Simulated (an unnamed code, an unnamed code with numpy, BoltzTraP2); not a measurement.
# BAs: deformation potentials from strained cells, part 2 of 2

Wanted: volume and shear deformation potentials of BAs, with elastic constants from the same runs. The cell was relaxed beforehand at this level; its volume lies 5.3 % under that of the starting entry.

unnamed code; DFT LDA, scalar-relativistic, plane waves, PAW.

So far. Step 5 (Strained cell: uniform, -0.5 %): The pressure is 2.29 GPa.

**8. Strained cell: along z, +0.5 %**

A stretch along z gives the potentials and stresses for that axis.

The cell differs from the one that the last finished run ended in (a 3.312 → 3.329 Å, c 5.514 → 5.541 Å; other edges change by under 0.2 %).

File input.yaml:

```yaml
crystal:
  lattice:
    - [3.3289308265, 0.0, 0.0]
    - [-1.6644654132, 2.8829386632, 0.0]
    - [0.0, 0.0, 5.5411815519]
  atoms:
    - { symbol: B, position: [0.3333333333, 0.6666666667, 0.3745358752] }
    - { symbol: B, position: [0.6666666667, 0.3333333333, 0.8745358752] }
    - { symbol: As, position: [0.3333333333, 0.6666666667, 0.0004631248] }
    - { symbol: As, position: [0.6666666667, 0.3333333333, 0.5004631248] }
kpoints:
  mp_grid: { grid: [9, 9, 4] }
hamiltonian:
  xc: lda
scf:
  occupations: { method: gaussian, width: 0.01 }
  n_extra_bands: 8
output:
  forces: true
  stress: true
  eigenvalues: true
  eigenstates:
    kpoints:
      - [0.5, 0.5, 0.0]
      - [0.0, 0.5, 0.0]
      - [0.5, 0.0, 0.0]
      - [0.333333333, 0.333333333, 0.0]
      - [0.0, 0.0, 0.0]
  write_potential: true
  volumetric_format: npy
relax:
  adjacent_minimum: "off"
  f_tol: 0.002
  max_steps: 30
```

Started as:

```
dft run input.yaml --threads 2 --pin off --max-ram 5120MiB --backend cpu --events-out ev --progress --plain --runs-dir out
```

Numbers of over 12 decimals in the logs are rounded to 6 here.

What it wrote:

```text
[...]
Crystal: 4 atoms, lattice volume = 53.179 Å³
Basis set: ecut = 420 eV, 1051 PW (Γ)
Bands: 26, of which v1, the nominal top of the filled ones, is band 18 counted from 1 (17 counted from 0)
Symmetry: 12 space group operations
[...]
k-points: 36 of 324 (time reversal used)
[...]
--- Relaxed structure (4 steps of the walk, 4 accepted, 0 SCFs on fresh bases) ---
  F+E_penalty+E_count = -9847.02561238 eV   max|allowed force component| = 1.501e-5 eV/Å
  atoms:
    - { symbol: B, position: [0.333333, 0.666667, 0.374343] }
    - { symbol: B, position: [0.666667, 0.333333, 0.874343] }
    - { symbol: As, position: [0.333333, 0.666667, 0.000655609] }
    - { symbol: As, position: [0.666667, 0.333333, 0.500656] }
[key lines of the parts left out:]
SCF converged after 2 iterations
Free energy (F): -9847.025612 eV
Fermi energy:    12.045525 eV
P = ⅓ Tr σ = -0.7378 GPa (-7.378 kbar)
```

Run time: 5.7 s. Hardware: 2 threads of Intel Xeon 6975P-C (Granite Rapids), shared host; peak memory 0.41 GiB.

From the run's Fermi level; bands 1 to 18 are filled. Levels at the listed points:

```tsv
k1	k2	k3	band 16 (eV)	band 17 (eV)	band 18 (eV)	band 19 (eV)	band 20 (eV)	band 21 (eV)
0.5	0.5	0	-4.891	-4.689	-2.678	0.5235	3.147	3.559
0	0.5	0	-4.891	-4.689	-2.678	0.5235	3.147	3.559
0.5	0	0	-4.891	-4.689	-2.678	0.5235	3.147	3.559
0.3333	0.3333	0	-5.495	-5.495	-5.289	0.5916	5.586	5.586
0	0	0	-0.9889	-0.5618	-0.5618	1.792	2.192	2.192
```

**9. Strained cell: along z, -0.5 %**

The same strain reversed: the difference of the two runs gives the linear term.

The cell differs from the one that the last finished run ended in (c 5.541 → 5.486 Å).

input.yaml: that of step 8 with these lines changed.

```diff
@@ -4,3 +4,3 @@
     - [-1.6644654132, 2.8829386632, 0.0]
-    - [0.0, 0.0, 5.5411815519]
+    - [0.0, 0.0, 5.4860454171]
   atoms:
```

What it wrote:

```text
[...]
Crystal: 4 atoms, lattice volume = 52.650 Å³
Basis set: ecut = 420 eV, 1039 PW (Γ)
Bands: 26, of which v1, the nominal top of the filled ones, is band 18 counted from 1 (17 counted from 0)
Symmetry: 12 space group operations
[...]
k-points: 36 of 324 (time reversal used)
[...]
--- Relaxed structure (4 steps of the walk, 4 accepted, 0 SCFs on fresh bases) ---
  F+E_penalty+E_count = -9847.02567192 eV   max|allowed force component| = 3.469e-5 eV/Å
  atoms:
    - { symbol: B, position: [0.333333, 0.666667, 0.374754] }
    - { symbol: B, position: [0.666667, 0.333333, 0.874754] }
    - { symbol: As, position: [0.333333, 0.666667, 0.000244618] }
    - { symbol: As, position: [0.666667, 0.333333, 0.500245] }
[key lines of the parts left out:]
SCF converged after 2 iterations
Free energy (F): -9847.025672 eV
Fermi energy:    12.162669 eV
P = ⅓ Tr σ = 0.7678 GPa (7.678 kbar)
```

Wall time 5.6 s (2 threads); peak memory 0.4 GiB.

From the run's Fermi level; bands 1 to 18 are filled. Levels at the listed points:

```tsv
k1	k2	k3	band 16 (eV)	band 17 (eV)	band 18 (eV)	band 19 (eV)	band 20 (eV)	band 21 (eV)
0.5	0.5	0	-4.939	-4.692	-2.642	0.4884	3.229	3.668
0	0.5	0	-4.939	-4.692	-2.642	0.4884	3.229	3.668
0.5	0	0	-4.939	-4.692	-2.642	0.4884	3.229	3.668
0.3333	0.3333	0	-5.515	-5.515	-5.243	0.6363	5.763	5.763
0	0	0	-0.8939	-0.5282	-0.5282	1.741	2.176	2.176
```

**10. Deformation potentials**

Levels of different cells share no zero. Differences between bands need none; single edges are taken against the potential at the nuclei and a deep semicore band.

This step: DFT LDA, scalar-relativistic, plane waves, PAW (unnamed code with numpy post-processing).

This step gave:

```
conduction volume potential             : -0.885 eV, from the deepest semicore band
valence volume potential                : -1.95 eV, from the deepest semicore band
longitudinal constants                  : 348.2, 348.2, 394.7 GPa, along x, y and z of the run's Cartesian frame, ions relaxed
modulus for uniform scaling (Voigt)     : 147.6 GPa
bulk modulus                            : 147.6 GPa
volume deformation potential of the gap : 1.065 eV, dE_gap/dlnV
pressure coefficient of the gap         : -6.7 meV/GPa
```

Central differences at +-0.005; hydro per unit volume strain; mean over a degenerate set; potential at the nuclei: smooth potential under a Gaussian of 0.2 Å, mean over atoms; neither reference gives absolute potentials. Deformation, by row:

```tsv
strain	band	point	kx (Å⁻¹)	ky (Å⁻¹)	kz (Å⁻¹)	dE/d(strain), from the electrostatic potential at the nuclei (eV)	the same from the deepest semicore band (eV)	lowest branch less the mean (eV)	highest branch less the mean (eV)
hydro	conduction	M	-0.944	0.545	0	1.14	-0.885	-	-
hydro	conduction	K	-1.258	0	0	4.153	2.129	-	-
hydro	valence	Γ	0	0	0	0.074	-1.95	0	0
xx	conduction	M	-0.944	0.545	0	3.167	1.172	-	-
xx	conduction	M	0	-1.09	0	-14.49	-16.48	-	-
xx	conduction	K	-1.258	0	0	5.788	3.793	-	-
xx	valence	Γ	0	0	0	-0.889	-2.885	-4.649	4.649
zz	conduction	M	-0.944	0.545	0	8.852	6.765	-	-
zz	conduction	K	-1.258	0	0	0.887	-1.201	-	-
zz	valence	Γ	0	0	0	1.991	-0.097	0	0
```

One per cent more volume, by uniform scaling, moves the gap of 1.05 eV by +11 meV.

**11. Summary of results**

```
conduction volume potential             : -0.885 eV, from the deepest semicore band
valence volume potential                : -1.95 eV, from the deepest semicore band
longitudinal constants                  : 348.2, 348.2, 394.7 GPa, along x, y and z of the run's Cartesian frame, ions relaxed
modulus for uniform scaling (Voigt)     : 147.6 GPa
bulk modulus                            : 147.6 GPa
volume deformation potential of the gap : 1.065 eV, dE_gap/dlnV
pressure coefficient of the gap         : -6.7 meV/GPa
```

The gap changes by 1.06 eV per unit of uniform volume strain, and by -7 meV per GPa of hydrostatic pressure. Uniform shrinking of the cell narrows the gap. Differences between bands need no reference. Shifts of a single edge depend on the reference, and neither one used here is absolute. The order of the valleys is fragile: by their volume potentials in LDA the K valley drops below the M valley at a volume change of about -3.5 %. Spin–orbit coupling is left out, which can shift and split bands of the heavier elements. Below cubic symmetry pressure strains the axes unequally, so the pressure coefficient is built from the potentials along the axes and differs from −a/B.

[Launcher and loader lines and one remark on files are left out of these logs.]

[Logs are printed without paths, hosts, clocks, repeated set-up lines and the standing remarks that a program may print on its own settings, such as how far it seeks lower states.]

[Hosts, paths, dates, database ids (printed as entryN), source tags and the programs' standing remarks are cut or masked in the printed files.]
